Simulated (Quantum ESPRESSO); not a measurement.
# BeSe (F-43m): phonons against volume

Aim: how the vibrations of BeSe shift with volume, and the expansion that follows.

Experimental results on record:
- bulk modulus 92 GPa near room temperature (given in “High-Throughput Prediction of Finite-Temperature Properties using the Quasi-Harmonic Approximation”, 2016, arXiv:1603.06924)

Main program and level: Quantum ESPRESSO 7.5; DFT PBE, scalar-relativistic, plane waves, GBRV ultrasoft pseudopotentials.

The database entry behind the starting cell differs from later determinations by our own check (about 1.3 % short), so it need not match the best structure at ambient conditions.

## (1) Starting point

Symmetry: F-43m, No. 216, cubic system. The conventional cell has a = 5.070 Å, b = 5.070 Å, c = 5.070 Å, α = 90.00°, β = 90.00°, γ = 90.00°. Nearest to Be lie 4 Se at 2.20 Å. Nearest to Se lie 4 Be at 2.20 Å. Farther neighbours and most contacts between anions are not listed.

## (2) A first coarse run

A cheap single point shows whether the cell is a metal or an insulator and how far it is from rest; that sets the k-mesh and the occupations of what follows.

Contents of probe.in:

```
&control
   calculation = 'scf'
   prefix = 'x'
   outdir = './tmp'
   pseudo_dir = './pseudo'
   tprnfor = .true.
   tstress = .true.
   verbosity = 'high'
/
&system
   ibrav = 0
   nat = 2
   ntyp = 2
   ecutwfc = 45.0
   ecutrho = 270.0
   occupations = 'smearing'
   smearing = 'gaussian'
   degauss = 0.01
/
&electrons
   conv_thr = 1.0d-07
   mixing_beta = 0.7
   electron_maxstep = 100
/
ATOMIC_SPECIES
 Be      9.0122  Be.upf
 Se     78.9710  Se.upf
CELL_PARAMETERS angstrom
     0.000000000    2.535000000    2.535000000
     2.535000000    0.000000000    2.535000000
     2.535000000    2.535000000    0.000000000
ATOMIC_POSITIONS crystal
 Be     0.000000000   0.000000000   0.000000000
 Se     0.250000000   0.250000000   0.250000000
K_POINTS automatic
 6 6 6 0 0 0
```

Command:

```bash
OMP_NUM_THREADS=1 mpirun -n 8 pw.x -nk 8 -in probe.in > probe.out
```

What it wrote:

```text
Program PWSCF v.7.5

     This program is part of the open-source Quantum ESPRESSO suite
     for quantum simulation of materials; please cite
         "P. Giannozzi et al., J. Phys.:Condens. Matter 21 395502 (2009);
         "P. Giannozzi et al., J. Phys.:Condens. Matter 29 465901 (2017);
         "P. Giannozzi et al., J. Chem. Phys. 152 154105 (2020);
     in publications or presentations arising from this work. More details at

     Message from routine setup:
     using ibrav=0 with symmetry is DISCOURAGED, use correct ibrav instead

     G-vector sticks info
     --------------------
     sticks:   dense  smooth     PW     G-vecs:    dense   smooth      PW
     Sum         847     571    187                16457     8873    1591

     Using Slab Decomposition

     bravais-lattice index     =            0
     lattice parameter (alat)  =       6.7747  a.u.
     unit-cell volume          =     219.8672 (a.u.)^3
     number of atoms/cell      =            2
     number of atomic types    =            2
     number of electrons       =        10.00
     number of Kohn-Sham states=            9
     kinetic-energy cutoff     =      45.0000  Ry
     charge density cutoff     =     270.0000  Ry
     scf convergence threshold =      1.0E-07
     mixing beta               =       0.7000
     number of iterations used =            8  plain     mixing
     Exchange-correlation= SLA  PW   PBE  PBE
                           (   1   4   3   4   0   0   0)

     celldm(1)=   6.774727  celldm(2)=   0.000000  celldm(3)=   0.000000
     celldm(4)=   0.000000  celldm(5)=   0.000000  celldm(6)=   0.000000

     crystal axes: (cart. coord. in units of alat)
               a(1) = (   0.000000   0.707107   0.707107 )
               a(2) = (   0.707107   0.000000   0.707107 )
               a(3) = (   0.707107   0.707107   0.000000 )

     reciprocal axes: (cart. coord. in units 2 pi/alat)
               b(1) = ( -0.707107  0.707107  0.707107 )
               b(2) = (  0.707107 -0.707107  0.707107 )
               b(3) = (  0.707107  0.707107 -0.707107 )

     PseudoPot. # 1 for Be read from file:
     ./pseudo/Be.upf
     Pseudo is Ultrasoft, Zval =  4.0
     Using radial grid of  769 points,  6 beta functions with:
                l(1) =   0
                l(2) =   0
                l(3) =   0
                l(4) =   1
                l(5) =   1
                l(6) =   2
     Q(r) pseudized with 10 coefficients,  rinner =    1.000   1.000   1.000
                                                       1.000   1.000

     PseudoPot. # 2 for Se read from file:
     ./pseudo/Se.upf
     Pseudo is Ultrasoft + core correction, Zval =  6.0
     Using radial grid of  877 points,  6 beta functions with:
                l(1) =   0
                l(2) =   0
                l(3) =   1
                l(4) =   1
                l(5) =   2
                l(6) =   2
     Q(r) pseudized with  8 coefficients,  rinner =    1.300   1.300   1.300
                                                       1.300   1.300

     atomic species   valence    mass     pseudopotential
     Be                4.00     9.01220     Be( 1.00)
     Se                6.00    78.97100     Se( 1.00)

     24 Sym. Ops. (no inversion) found

                                    s                        frac. trans.

      isym =  1     identity

 cryst.   s( 1) = (     1          0          0      )
                  (     0          1          0      )
                  (     0          0          1      )

 cart.    s( 1) = (  1.0000000 -0.0000000  0.0000000 )
                  ( -0.0000000  1.0000000  0.0000000 )
                  ( -0.0000000  0.0000000  1.0000000 )

      isym =  2     180 deg rotation - cart. axis [0,0,1]

 cryst.   s( 2) = (     0          1         -1      )
                  (     1          0         -1      )
                  (     0          0         -1      )

 cart.    s( 2) = ( -1.0000000  0.0000000  0.0000000 )
                  (  0.0000000 -1.0000000  0.0000000 )
                  (  0.0000000 -0.0000000  1.0000000 )

      isym =  3     180 deg rotation - cart. axis [0,1,0]

 cryst.   s( 3) = (     0         -1          1      )
                  (     0         -1          0      )
                  (     1         -1          0      )

 cart.    s( 3) = ( -1.0000000 -0.0000000 -0.0000000 )
                  (  0.0000000  1.0000000 -0.0000000 )
                  (  0.0000000  0.0000000 -1.0000000 )

      isym =  4     180 deg rotation - cart. axis [1,0,0]

 cryst.   s( 4) = (    -1          0          0      )
                  (    -1          0          1      )
                  (    -1          1          0      )

 cart.    s( 4) = (  1.0000000  0.0000000 -0.0000000 )
                  ( -0.0000000 -1.0000000 -0.0000000 )
                  ( -0.0000000 -0.0000000 -1.0000000 )

      isym =  5     120 deg rotation - cart. axis [-1,-1,-1]

 cryst.   s( 5) = (     0          0          1      )
[...]
cart.    s( 5) = (  0.0000000  1.0000000 -0.0000000 )
[...]
isym =  6     120 deg rotation - cart. axis [-1,1,1]

 cryst.   s( 6) = (     1         -1          0      )
[...]
cart.    s( 6) = ( -0.0000000 -1.0000000 -0.0000000 )
[...]
isym =  7     120 deg rotation - cart. axis [1,1,-1]

 cryst.   s( 7) = (    -1          1          0      )
[...]
cart.    s( 7) = ( -0.0000000  1.0000000  0.0000000 )
[...]
isym =  8     120 deg rotation - cart. axis [1,-1,1]

 cryst.   s( 8) = (     0          0         -1      )
[...]
cart.    s( 8) = (  0.0000000 -1.0000000  0.0000000 )
[...]
isym =  9     120 deg rotation - cart. axis [1,1,1]

 cryst.   s( 9) = (     0          1          0      )
[...]
cart.    s( 9) = ( -0.0000000  0.0000000  1.0000000 )
[...]
isym = 10     120 deg rotation - cart. axis [-1,1,-1]

 cryst.   s(10) = (    -1          0          1      )
[...]
cart.    s(10) = (  0.0000000 -0.0000000  1.0000000 )
[...]
isym = 11     120 deg rotation - cart. axis [1,-1,-1]

 cryst.   s(11) = (     1          0         -1      )
[...]
cart.    s(11) = (  0.0000000  0.0000000 -1.0000000 )
[...]
isym = 12     120 deg rotation - cart. axis [-1,-1,1]

 cryst.   s(12) = (     0         -1          0      )
[...]
cart.    s(12) = ( -0.0000000 -0.0000000 -1.0000000 )
[...]
13.1100

     occupation numbers
     1.0000   1.0000   1.0000   1.0000   1.0000   0.0000   0.0000   0.0000
     0.0000

          k = 0.2357 0.2357-0.2357 (  1131 PWs)   bands (ev):

   -93.4665  -7.1467   1.1478   5.0318   5.0318  10.5141  12.0104  12.0104
    15.6512

     occupation numbers
     1.0000   1.0000   1.0000   1.0000   1.0000   0.0000   0.0000   0.0000
     0.0000

          k =-0.3536-0.3536 0.3536 (  1104 PWs)   bands (ev):

   -93.4664  -6.6820  -0.0400   4.8105   4.8105  10.4498  11.9355  11.9355
    16.0774

     occupation numbers
     1.0000   1.0000   1.0000   1.0000   1.0000   0.0000   0.0000   0.0000
     0.0000

          k = 0.2357 0.0000-0.0000 (  1130 PWs)   bands (ev):

   -93.4665  -7.7560   4.1908   4.9240   4.9240  10.2162  12.3596  12.6364
    12.6364

     occupation numbers
     1.0000   1.0000   1.0000   1.0000   1.0000   0.0000   0.0000   0.0000
     0.0000

          k = 0.3536 0.1179-0.1179 (  1115 PWs)   bands (ev):

   -93.4665  -7.1821   2.0024   4.3374   4.3375  10.3911  12.6026  13.1588
    13.5559

     occupation numbers
     1.0000   1.0000   1.0000   1.0000   1.0000   0.0000   0.0000   0.0000
     0.0000

          k =-0.2357-0.4714 0.4714 (  1115 PWs)   bands (ev):

   -93.4665  -6.5779   0.3922   3.6081   4.2724  10.6168  12.6661  13.2526
    15.1044

     occupation numbers
     1.0000   1.0000   1.0000   1.0000   1.0000   0.0000   0.0000   0.0000
     0.0000

          k =-0.1179-0.3536 0.3536 (  1126 PWs)   bands (ev):

   -93.4665  -6.7378   0.7687   3.3318   4.7462  11.0839  12.6260  12.7427
    15.5996

     occupation numbers
     1.0000   1.0000   1.0000   1.0000   1.0000   0.0000   0.0000   0.0000
     0.0000

          k = 0.0000-0.2357 0.2357 (  1127 PWs)   bands (ev):

[...]
occupation numbers
[...]
k = 0.4714 0.0000-0.0000 (  1118 PWs)   bands (ev):

[...]
occupation numbers
[...]
k =-0.1179-0.5893 0.5893 (  1114 PWs)   bands (ev):

[...]
occupation numbers
[...]
k =-0.0000-0.4714 0.4714 (  1125 PWs)   bands (ev):

[...]
occupation numbers
[...]
k =-0.7071 0.0000 0.0000 (  1106 PWs)   bands (ev):

   -93.4664  -6.1822   0.6448   3.1377   3.1377   8.4769  10.1351  18.0474
    18.0474

     occupation numbers
     1.0000   1.0000   1.0000   1.0000   1.0000   0.0000   0.0000   0.0000
     0.0000

          k =-0.2357-0.4714 0.7071 (  1124 PWs)   bands (ev):

   -93.4665  -6.6284   1.3008   2.7511   3.8814  11.0803  12.4009  12.9472
    15.6554

     occupation numbers
     1.0000   1.0000   1.0000   1.0000   1.0000   0.0000   0.0000   0.0000
     0.0000

          k =-0.1179-0.3536 0.5893 (  1120 PWs)   bands (ev):

   -93.4665  -6.2917   0.8513   2.2737   3.3975  11.6549  12.1689  14.9123
    15.2029

     occupation numbers
     1.0000   1.0000   1.0000   1.0000   1.0000   0.0000   0.0000   0.0000
     0.0000

          k =-0.7071 0.2357 0.0000 (  1126 PWs)   bands (ev):

   -93.4665  -6.1512   1.0589   2.3313   2.5944  10.5579  11.9291  15.0954
    15.8416

     occupation numbers
     1.0000   1.0000   1.0000   1.0000   1.0000   0.0000   0.0000   0.0000
     0.0000

     the Fermi energy is     6.9135 ev

!    total energy              =     -71.96316322 Ry
     estimated scf accuracy    <       0.00000003 Ry
     smearing contrib. (-TS)   =      -0.00000000 Ry
     internal energy E=F+TS    =     -71.96316322 Ry

     The total energy is F=E-TS. E is the sum of the following terms:
     one-electron contribution =     -15.87617570 Ry
     hartree contribution      =       7.68206104 Ry
     xc contribution           =     -34.86723105 Ry
     ewald contribution        =     -28.90181752 Ry

     convergence has been achieved in   5 iterations

     Forces acting on atoms (cartesian axes, Ry/au):

     atom    1 type  1   force =    -0.00000000   -0.00000000    0.00000000
     atom    2 type  2   force =    -0.00000000   -0.00000000    0.00000000
     The non-local contrib.  to forces
     atom    1 type  1   force =    -0.00000000   -0.00000000    0.00000000
     atom    2 type  2   force =     0.00000000    0.00000000    0.00000000
     The ionic contribution  to forces
     atom    1 type  1   force =     0.00000000    0.00000000    0.00000000
     atom    2 type  2   force =     0.00000000   -0.00000000    0.00000000
     The local contribution  to forces
     atom    1 type  1   force =     0.00000000    0.00000000    0.00000000
     atom    2 type  2   force =    -0.00000000   -0.00000000   -0.00000000
     The core correction contribution to forces
     atom    1 type  1   force =     0.00000000    0.00000000    0.00000000
     atom    2 type  2   force =    -0.00000000   -0.00000000   -0.00000000
     The Hubbard contrib.    to forces
     atom    1 type  1   force =     0.00000000    0.00000000    0.00000000
     atom    2 type  2   force =     0.00000000    0.00000000    0.00000000
     The SCF correction term to forces
     atom    1 type  1   force =     0.00000000   -0.00000000   -0.00000000
     atom    2 type  2   force =     0.00000000   -0.00000000    0.00000000

     Total force =     0.000000     Total SCF correction =     0.000000

     Computing stress (Cartesian axis) and pressure

          total   stress  (Ry/bohr**3)                   (kbar)     P=       56.37
   0.00038316   0.00000000   0.00000000           56.37        0.00        0.00
   0.00000000   0.00038316   0.00000000            0.00       56.37        0.00
   0.00000000   0.00000000   0.00038316            0.00        0.00       56.37

     kinetic stress (kbar)   4462.94     -0.00      0.00
                               -0.00   4462.94     -0.00
                                0.00     -0.00   4462.94

     local   stress (kbar)   -477.13      0.00      0.00
                                0.00   -477.13      0.00
                                0.00      0.00   -477.13

     nonloc. stress (kbar)   3299.86     -0.00      0.00
                                0.00   3299.86     -0.00
                               -0.00     -0.00   3299.86

     hartree stress (kbar)   1713.26      0.00      0.00
                                0.00   1713.26      0.00
                                0.00      0.00   1713.26

     exc-cor stress (kbar)  14309.51     -0.00      0.00
                               -0.00  14309.51      0.00
                                0.00      0.00  14309.51

     corecor stress (kbar) -16806.35      0.00      0.00
                                0.00 -16806.35     -0.00
                                0.00     -0.00 -16806.35

     ewald   stress (kbar)  -6445.71     -0.00     -0.00
                               -0.00  -6445.71      0.00
                               -0.00      0.00  -6445.71

     hubbard stress (kbar)      0.00      0.00      0.00
                                0.00      0.00      0.00
                                0.00      0.00      0.00

     DFT-D   stress (kbar)      0.00      0.00      0.00
[...]
XDM     stress (kbar)      0.00      0.00      0.00
[...]
dft-nl  stress (kbar)      0.00      0.00      0.00
                                0.00      0.00      0.00
                                0.00      0.00      0.00

     TS-vdW  stress (kbar)      0.00      0.00      0.00
                                0.00      0.00      0.00
                                0.00      0.00      0.00

     MDB     stress (kbar)      0.00      0.00      0.00
                                0.00      0.00      0.00
                                0.00      0.00      0.00

     3D-RISM stress (kbar)      0.00      0.00      0.00
                                0.00      0.00      0.00
                                0.00      0.00      0.00

     Writing all to output data dir ./tmp/x.save/ :
     XML data file, charge density, pseudopotentials, collected wavefunctions

   JOB DONE.
```

Run time: 1.5 s. Hardware: 8 MPI ranks of Arm Neoverse V2, shared host.

A gap read on the k-mesh alone can miss the band edges.

This step gave:

| Item | Value |
| --- | --- |
| volume per atom | 16.29 Å³ |
| pressure | 5.637 GPa |
| gap on the k-mesh | 2.523 eV |

The start is under 5.6 GPa at this level and looks like an insulator or semiconductor on this mesh.

[end of part 1 of 8]

[Logs are printed without paths, hosts, clocks, repeated set-up lines and the standing remarks that a program may print on its own settings, such as how far it seeks lower states.]

[Hosts, paths, dates, database ids (printed as entryN), source tags and the programs' standing remarks are cut or masked in the printed files.]

[A step with changed settings may run another functional than the one named; its input shows which.]

[Of the runs on displaced cells, only some may be shown.]
